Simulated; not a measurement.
# Fe3Ge: which magnetic order is lowest, part 2 of 2

Aim: find out whether Fe3Ge carries moments, and which collinear order costs least.

Plane-wave spin-polarised DFT; first run at PBE; each input names its own settings.

So far, largest site moment (μB): step 2 (order 1, typed as ferro ++++++) 2.21; step 3 (order 2, typed as antiferro +++−−−) 2.03; step 4 (start 3: antiferro +−+−+−) 2.00.

## 5. Start 4: antiferro ++−+−−

Level of this step: PBE; plane-wave spin-polarised DFT, collinear, PAW, self-consistent single point; PAW set soft_1.

The density is converged from the given moments; the state reached depends on that start.

The input, input.yaml:

```yaml
crystal:
  lattice:
    - [5.169, 0.0, 0.0]
    - [-2.5845, 4.4764853122, 0.0]
    - [0.0, 0.0, 4.222]
  atoms:
    - { symbol: Fe, position: [0.839, 0.678, 0.25], spin: 2.8 }
    - { symbol: Fe, position: [0.161, 0.839, 0.75], spin: 2.8 }
    - { symbol: Fe, position: [0.322, 0.161, 0.25], spin: -2.8 }
    - { symbol: Fe, position: [0.161, 0.322, 0.75], spin: 2.8 }
    - { symbol: Fe, position: [0.839, 0.161, 0.25], spin: -2.8 }
    - { symbol: Fe, position: [0.678, 0.839, 0.75], spin: -2.8 }
    - { symbol: Ge, position: [0.3333333333, 0.6666666667, 0.25] }
    - { symbol: Ge, position: [0.6666666667, 0.3333333333, 0.75] }
magnetization:
  spin_polarized: true
kpoints:
  mp_grid: { grid: [8, 8, 8] }
hamiltonian:
  xc: pbe
  pseudopotentials: { kind: paw, paw: { folder: soft_1 } }
scf:
  occupations: { method: fermi_dirac, width: 0.05 }
  lower_state_search: "off"
checkpoint:
  write: ground.run
  compress: false
  write_wavefunctions: false
  write_every: 100000
```

Run with:

```bash
dft run input.yaml --threads 8 --pin off --max-ram 15360MiB --backend cpu --events-out ev --progress --plain --runs-dir out
```

Numbers of over 12 decimals in the logs are rounded to 6 here.

The log of the run:

```text
[...]
Crystal: 8 atoms, lattice volume = 97.693 Å³
Basis set: ecut = 420 eV, 1881 PW (Γ)
Bands: 85, of which v1, the nominal top of the filled ones, is band 62 counted from 1 (61 counted from 0)
Symmetry: 2 space group operations
[...]
k-points: 170 of 512 (time reversal used)
[...]
Starting moments: Σ|m| = 16.8 μB on 6 of 8 sites
[...]
Per-site moments (μB) at R_I (Å): [(1.893049, 1.029859), (1.870991, 1.029859), (-1.902712, 1.029859), (1.902717, 1.029859), (-1.870988, 1.029859), (-1.893037, 1.029859), (0.000200774, 1.066312), (-0.000200839, 1.066312)]
Free energy (F): -35472.474028 eV
[...]
Internal energy: -35472.394888 eV  (E = F + TS)
E sigma→0 (E₀):  -35472.434458 eV
Entropy (-TS):   -0.079140 eV (-9.893 meV/atom)
Fermi energy:    17.672738 eV
[...]
[key lines of the parts left out:]
SCF converged after 33 iterations
Magnetization: 0.0000 μB (62.0000 up, 62.0000 down)
```

Elapsed: 92 s, on 8 threads of Arm Neoverse V2, shared host; peak memory 2.1 GiB.

The run ends antiferromagnetic, with moments up to 1.90 μB, 143 meV an atom above the first run in free energy.

## 6. Order 5, typed as ferri +++−+−

input.yaml, the sections that differ from step 5:

```yaml
crystal:
  lattice:
    - [5.169, 0.0, 0.0]
    - [-2.5845, 4.4764853122, 0.0]
    - [0.0, 0.0, 4.222]
  atoms:
    - { symbol: Fe, position: [0.839, 0.678, 0.25], spin: 2.8 }
    - { symbol: Fe, position: [0.161, 0.839, 0.75], spin: 2.8 }
    - { symbol: Fe, position: [0.322, 0.161, 0.25], spin: 2.8 }
    - { symbol: Fe, position: [0.161, 0.322, 0.75], spin: -2.8 }
    - { symbol: Fe, position: [0.839, 0.161, 0.25], spin: 2.8 }
    - { symbol: Fe, position: [0.678, 0.839, 0.75], spin: -2.8 }
    - { symbol: Ge, position: [0.3333333333, 0.6666666667, 0.25] }
    - { symbol: Ge, position: [0.6666666667, 0.3333333333, 0.75] }
# magnetization, kpoints, hamiltonian, scf, checkpoint: as in step 5
```

The log of the run:

```text
[...]
Crystal: 8 atoms, lattice volume = 97.693 Å³
Basis set: ecut = 420 eV, 1881 PW (Γ)
Bands: 85, of which v1, the nominal top of the filled ones, is band 62 counted from 1 (61 counted from 0)
Symmetry: 4 space group operations
[...]
k-points: 105 of 512 (time reversal used)
[...]
Starting moments: Σ|m| = 16.8 μB on 6 of 8 sites
[...]
Per-site moments (μB) at R_I (Å): [(2.163642, 1.029859), (2.057363, 1.029859), (2.163642, 1.029859), (-1.666809, 1.029859), (2.118006, 1.029859), (-1.666809, 1.029859), (-0.036075, 1.066312), (-0.030445, 1.066312)]
Free energy (F): -35472.759481 eV
[...]
Internal energy: -35472.686437 eV  (E = F + TS)
E sigma→0 (E₀):  -35472.722959 eV
Entropy (-TS):   -0.073044 eV (-9.130 meV/atom)
Fermi energy:    17.701325 eV
[...]
[key lines of the parts left out:]
SCF converged after 26 iterations
Magnetization: 5.0757 μB (64.5379 up, 59.4621 down)
```

The job ended after 49 s (8 threads; peak memory 1.5 GiB).

The run ends ferrimagnetic, with moments up to 2.16 μB, 107 meV an atom above the first run in free energy.

## 7. Run 6 (ferri ++−++−)

Edit input.yaml of step 6 so:

```diff
@@ -8,4 +8,4 @@
     - { symbol: Fe, position: [0.161, 0.839, 0.75], spin: 2.8 }
-    - { symbol: Fe, position: [0.322, 0.161, 0.25], spin: 2.8 }
-    - { symbol: Fe, position: [0.161, 0.322, 0.75], spin: -2.8 }
+    - { symbol: Fe, position: [0.322, 0.161, 0.25], spin: -2.8 }
+    - { symbol: Fe, position: [0.161, 0.322, 0.75], spin: 2.8 }
     - { symbol: Fe, position: [0.839, 0.161, 0.25], spin: 2.8 }
```

The log of the run:

```text
[...]
Crystal: 8 atoms, lattice volume = 97.693 Å³
Basis set: ecut = 420 eV, 1881 PW (Γ)
Bands: 85, of which v1, the nominal top of the filled ones, is band 62 counted from 1 (61 counted from 0)
Symmetry: 8 space group operations
[...]
k-points: 105 of 512
[...]
Starting moments: Σ|m| = 16.8 μB on 6 of 8 sites
[...]
k-point 0 ↑: bands = [... 58 lower, 16.0136, 16.2712, 16.2712, 16.2802, 16.2802, 16.7350, 17.0031, 17.2418, ... 19 higher]
  k-point 1 ↑: bands = [... 58 lower, 15.9392, 16.2780, 16.2780, 16.2814, 16.2814, 16.6572, 17.0168, 17.2003, ... 19 higher]
  k-point 2 ↑: bands = [... 58 lower, 15.8370, 16.2229, 16.2229, 16.3070, 16.3070, 16.4624, 16.9181, 16.9988, ... 19 higher]
  k-point 104 ↓: bands = [... 58 lower, 18.1216, 18.1216, 18.3735, 18.3735, 18.9450, 18.9450, 18.9521, 18.9521, ... 19 higher]
[key lines of the parts left out:]
SCF converged after 60 iterations
Magnetization: 12.9143 μB (68.4571 up, 55.5429 down)
Free energy (F): -35473.618628 eV
Fermi energy:    17.728905 eV
```

Run time: 3.6 min. Hardware: 8 threads; peak memory 5.8 GiB; 28 min of CPU time.

The run ends ferromagnetic, with moments up to 2.21 μB; some typed moments turned over.

## 8. Ranking

Lowest of the starts tried; no proof of the ground state; «order kept» is no where a typed moment turned over or fell under 0.15 μB. Ranking, by row:

```tsv
typed order	final state	order kept	energy over the lowest (meV an atom)	energy (meV a magnetic atom)	largest moment (μB)	net moment (μB a cell)	atoms
ferri ++-++-	ferromagnetic	no	0	0	2.206	12.91	8
ferro ++++++	ferromagnetic	yes	0	0	2.206	12.91	8
antiferro +-+-+-	antiferromagnetic	yes	104.1	138.8	2.002	0	8
ferri +++-+-	ferrimagnetic	yes	107.4	143.2	2.164	5.076	8
antiferro +++---	antiferromagnetic	yes	115.7	154.3	2.029	0	8
antiferro ++-+--	antiferromagnetic	yes	143.1	190.8	1.903	0	8
```

## 9. Results

```json
{
 "lowest state found": "ferromagnetic (typed ferri ++−++−)",
 "largest site moment in that state": "2.21 μB",
 "net moment a cell in that state": "12.9 μB",
 "next state": "antiferromagnetic, 139 meV a magnetic atom higher"
}
```

**Reading.** Of the runs that finished, the ferromagnetic state from the start «ferri ++−++−» lies lowest, with moments up to 2.21 μB, 139 meV a magnetic atom below the next, an antiferromagnetic state. 1 of 6 starts lost or turned typed moments, so their energies belong to the state reached, not the one typed.

**Limits.** Only free energies at a smearing of 0.05 eV are compared; with states at the Fermi level the differences shift at zero width. Only the starts of this study were tried; further patterns, canted and longer-period orders are not in the ranking. The cell is a database entry; whether it is the phase that this substance takes at low temperature was not checked, so the results belong to this structure alone. The program's own search for lower states was off in the run that this rests on.

[Logs and program files are shortened in this print: banners, set-up blocks, solver, clock and traceback lines can be left out without a mark of their own.]

[Logs are printed without paths, hosts, clocks, repeated set-up lines and the standing remarks that a program may print on its own settings, such as how far it seeks lower states.]

[Hosts, paths, dates, database ids (printed as entryN), source tags and the programs' standing remarks are cut or masked in the printed files.]

[Where a cell is said to come from a database of computed structures, the database is the Materials Project.]
